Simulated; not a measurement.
# Cost against accuracy in the optics of NaI

Aim: to see which settings the spectrum of NaI depends on, and what each costs.

Calculated with an electronic-structure code; DFT, PBE, plane-wave PAW, default files, scalar-relativistic, independent-particle optical response without local fields.

## Step 1: The structure

It takes space group Fm-3m (No. 225, cubic). Conventional cell: a = 6.473 Å, b = 6.473 Å, c = 6.473 Å, α = 90.00°, β = 90.00°, γ = 90.00°. Nearest to I lie 6 Na at 3.24 Å. Nearest to Na lie 6 I at 3.24 Å. Farther neighbours and most contacts between anions are not listed.

## Step 2: Spectrum

The spectrum is a sum over vertical transitions between filled and empty bands at the fixed density, so many empty bands are needed.

Input file input.yaml:

```yaml
crystal:
  lattice:
    - [0.0, 3.2364, 3.2364]
    - [3.2364, 0.0, 3.2364]
    - [3.2364, 3.2364, 0.0]
  atoms:
    - { symbol: I, position: [0.5, 0.5, 0.5] }
    - { symbol: Na, position: [0.0, 0.0, 0.0] }
kpoints:
  mp_grid: { grid: [6, 6, 6] }
scf:
  occupations: { method: fixed }
hamiltonian:
  xc: pbe
  pseudopotentials: { kind: paw }
output:
  optics:
    e_range: [0, 20]
    de: 0.05
    sigma: 0.1
    nscf_kmesh: { grid: [8, 8, 8] }
    bands: { spectra_wanted_up_to: 20 }
```

The run is started by

```bash
$ dft run input.yaml --threads 4 --pin off --max-ram 8192MiB --backend cpu --events-out ev --progress --plain --runs-dir out
```

Numbers of over 12 decimals in the logs are rounded to 6 here.

Output:

```text
[...]
Crystal: 2 atoms, lattice volume = 67.798 Å³
Basis set: ecut = 420 eV, 1363 PW (Γ)
Bands: 17, of which v1, the nominal top of the filled ones, is band 13 counted from 1 (12 counted from 0)
[...]
Space group: Fm-3m (ITA 225), of the structure as read, at distance tolerance 4.1e-5 Å
k-points: 16 of 216
[...]
preconditioner: auto → none  [insulator: Δε(μ)=3.642 eV  Ē_g=10.593 eV  n_scr=14 (ndim 8)  ℏωp=12.8 eV  f_vac=0.068  ε∞_Penn≈2.4]
[...]
SCF 1 converged in 12 iterations: F = -9001.882578 eV  dr2 = 4.04e-12
[...]
SCF converged after 12 iterations
Free energy (F): -9001.882578 eV
[...]
Fermi energy:    3.033317 eV
[...]
(head of the table of spectra)
# eps_inf(xx yy zz) = 3.774462 3.774462 3.774462
# eps_inf_bands = all
# eps_inf_summed_bands(xx yy zz) = 3.739736 3.739736 3.739736
# eps_inf_completed(xx yy zz) = 3.774462 3.774462 3.774462
# k_sum = mesh_cells
# eps2_relative_error = 0.0011
# eps_inf_relative_error = 0.0038
# f_sum_n_eff(xx yy zz) = 15.736219 15.736219 15.736219 of n_electrons = 26.000000
# f_sum_n_eff_momentum_only(xx yy zz) = 8.286078 8.286078 8.286078
# n_bands = 43
# n_bands_set_by = photon_energy
# valid_up_to_ev = 29.099656
# evaluated_top_ev = 83.000000
# all_electron_strengths = true
# band_completion = completed
# lanczos_steps = 6
# wanted_up_to_ev = 20.000000
# change_inside_cells = 0.0002 (estimated)
```

Elapsed: 6.1 s, on 4 threads of Arm Neoverse V2, shared host; peak memory 0.68 GiB; 22 s of CPU time.

Read-outs, printed or worked out from the files:

- electronic dielectric constant ε∞, mean over x, y and z (by symmetry where fewer were run): 3.774
- absorption onset, first axis (α over 10⁴ cm⁻¹, or the direct gap if that lies higher): 3.649 eV
- main peak of Im epsilon, first axis: 6.025 eV
- centre of weight of the strongest loss peak in the window: 15.03 eV
- photocurrent from vertical transitions in a film 500 nm thick on a perfect mirror (two passes), AM1.5G, no front reflection, all carriers collected: 0.2111 mA/cm²
- least direct gap on the mesh: 3.644 eV
- bands summed: 43
- spectra valid up to: 29.10 eV
- program's estimate of the k-sum error in Im epsilon: 0.11 %
- electrons in the f-sum: 15.74

The Im ε, any direction has structure finer than the step of the table below, so its rows give means over 0.5 eV, whole bins alone (the curve runs from 0 to 20 eV). Peaks (eV: height): 6.05: 8.56, 7.40: 7.47.

Table of Im ε, any direction by photon energy; means over each step:

photon energy (eV), Im ε, any direction and a bar:
```
      3.0       0.00 
      3.5       0.06 
      4.0       0.60 ##
      4.5       0.97 ####
      5.0       1.54 ######
      5.5       5.53 #####################
      6.0       8.08 ##############################
      6.5       6.06 #######################
      7.0       5.73 #####################
      7.5       6.72 #########################
      8.0       5.47 ####################
      8.5       4.66 #################
      9.0       3.20 ############
      9.5       2.22 ########
     10.0       1.74 ######
     10.5       1.16 ####
     11.0       0.84 ###
     11.5       0.77 ###
     12.0       0.67 ##
     12.5       0.63 ##
     13.0       0.57 ##
     13.5       0.59 ##
     14.0       0.54 ##
     14.5       0.57 ##
     15.0       0.66 ##
     15.5       0.53 ##
     16.0       0.41 ##
     16.5       0.36 #
     17.0       0.33 #
     17.5       0.29 #
     18.0       0.23 #
     18.5       0.18 #
     19.0       0.15 #
     19.5       0.14 #
```

## Step 3: Spin-orbit coupling

Does spin-orbit coupling matter here? It needs spinor wave functions, so it costs several times more.

This step: DFT, PBE, plane-wave PAW, default files, with spin-orbit coupling, independent-particle optical response without local fields.

Edit input.yaml of step 2 so:

```diff
@@ -14,3 +14,6 @@
   xc: pbe
-  pseudopotentials: { kind: paw }
+  pseudopotentials: { kind: paw_fr }
+magnetization:
+  noncollinear: true
+  spin_orbit: true
 output:
```

Output:

```text
[...]
Crystal: 2 atoms, lattice volume = 67.798 Å³
Basis set: ecut = 420 eV, 1363 PW (Γ)
Bands: 34, of which v1, the nominal top of the filled ones, is band 26 counted from 1 (25 counted from 0)
[...]
k-points: 16 of 216
[...]
SCF 1 converged in 9 iterations: F = -9004.938090 eV  dr2 = 7.53e-12
[...]
SCF converged after 9 iterations
Magnetization: |M| = 0.0000 μB,  M = (+0.0000, +0.0000, +0.0000) μB
[...]
Free energy (F): -9004.938090 eV
[...]
Fermi energy:    3.371020 eV
[...]
(head of the table of spectra)
# eps_inf(xx yy zz) = 3.799680 3.799680 3.799680
# eps_inf_bands = all
# eps_inf_summed_bands(xx yy zz) = 3.763855 3.763855 3.763855
# eps_inf_completed(xx yy zz) = 3.799680 3.799680 3.799680
# k_sum = mesh_cells
# eps2_relative_error = 0.0010
# eps_inf_relative_error = 0.0038
# f_sum_n_eff(xx yy zz) = 15.497297 15.497297 15.497297 of n_electrons = 26.000000
# f_sum_n_eff_momentum_only(xx yy zz) = 8.251182 8.251182 8.251182
# n_bands = 85
# n_bands_set_by = photon_energy
# valid_up_to_ev = 28.806530
# evaluated_top_ev = 83.000000
# all_electron_strengths = true
# band_completion = completed
# lanczos_steps = 6
# wanted_up_to_ev = 20.000000
# change_inside_cells = 0.0002 (estimated)
```

Wall time 52 s (4 threads); peak memory 1.4 GiB.

Numbers from this step:

* electronic dielectric constant ε∞, mean over x, y and z (by symmetry where fewer were run): 3.800
* absorption onset, first axis (α over 10⁴ cm⁻¹, or the direct gap if that lies higher): 3.337 eV
* main peak of Im epsilon, first axis: 5.917 eV
* centre of weight of the strongest loss peak in the window: 14.97 eV
* photocurrent from vertical transitions in a film 500 nm thick on a perfect mirror (two passes), AM1.5G, no front reflection, all carriers collected: 0.7104 mA/cm²
* least direct gap on the mesh: 3.307 eV
* bands summed: 85
* spectra valid up to: 28.81 eV
* program's estimate of the k-sum error in Im epsilon: 0.1 %
* electrons in the f-sum: 15.50

The Im ε has structure finer than the step of the table below, so its rows give means over 1 eV, whole bins alone (the curve runs from 0 to 20 eV). Peaks (eV: height): base run 6.0: 8.56, 7.4: 7.47; spin-orbit coupling 5.9: 7.86, 7.0: 7.02, 7.5: 7.02.

The runs together. Table of Im ε by photon energy; means over each step:

```
photon energy (eV)  base run  spin-orbit coupling
                 2         0                    0
                 3    1.0e-4               0.0480
                 4     0.547                0.638
                 5      2.13                 2.64
                 6      7.34                 6.94
                 7      6.07                 5.82
                 8      5.57                 5.34
                 9      3.24                 3.37
                10      1.72                 1.72
                11     0.862                0.969
                12     0.694                0.674
                13     0.586                0.598
                14     0.542                0.564
                15     0.628                0.581
                16     0.423                0.452
                17     0.330                0.328
                18     0.229                0.240
                19     0.152                0.160
```

ε∞ goes from 3.77 to 3.80, the least direct gap goes from 3.64 to 3.31 eV, the onset goes from 3.65 to 3.34 eV and the main peak goes from 6.03 to 5.92 eV, at 8.6 times the base run's time.

## Step 4: Outcome

| Item | Value |
| --- | --- |
| electronic dielectric constant ε∞, mean over x, y and z (by symmetry where fewer were run) (independent particles) | 3.77 |
| absorption onset, first axis (α over 10⁴ cm⁻¹, or the direct gap if that lies higher) | 3.65 eV |
| main peak of Im epsilon, first axis | 6.03 eV |
| centre of weight of the strongest loss peak in the window, first axis | 15.0 eV |
| photocurrent from vertical transitions in a film 500 nm thick on a perfect mirror (two passes), AM1.5G, no front reflection, all carriers collected | 0.211 mA/cm² |

In words: ε∞ changes by under 1 % in “spin-orbit coupling”. Absorption passes 10⁴ cm⁻¹ from the direct gap on, 3.64 eV, in the ultraviolet, so the visible is passed. Excitons and phonon-assisted transitions are missing, and so are local fields; PBE gaps are as a rule too small, which pulls the onset down and ε∞ up. In the base run ε includes the program's bounded estimate of what the bands above those summed add. Spin-orbit coupling is left out of the base run although heavy atoms are present.

[Logs are printed without paths, hosts, clocks, repeated set-up lines and the standing remarks that a program may print on its own settings, such as how far it seeks lower states.]

[Hosts, paths, dates, database ids (printed as entryN), source tags and the programs' standing remarks are cut or masked in the printed files.]
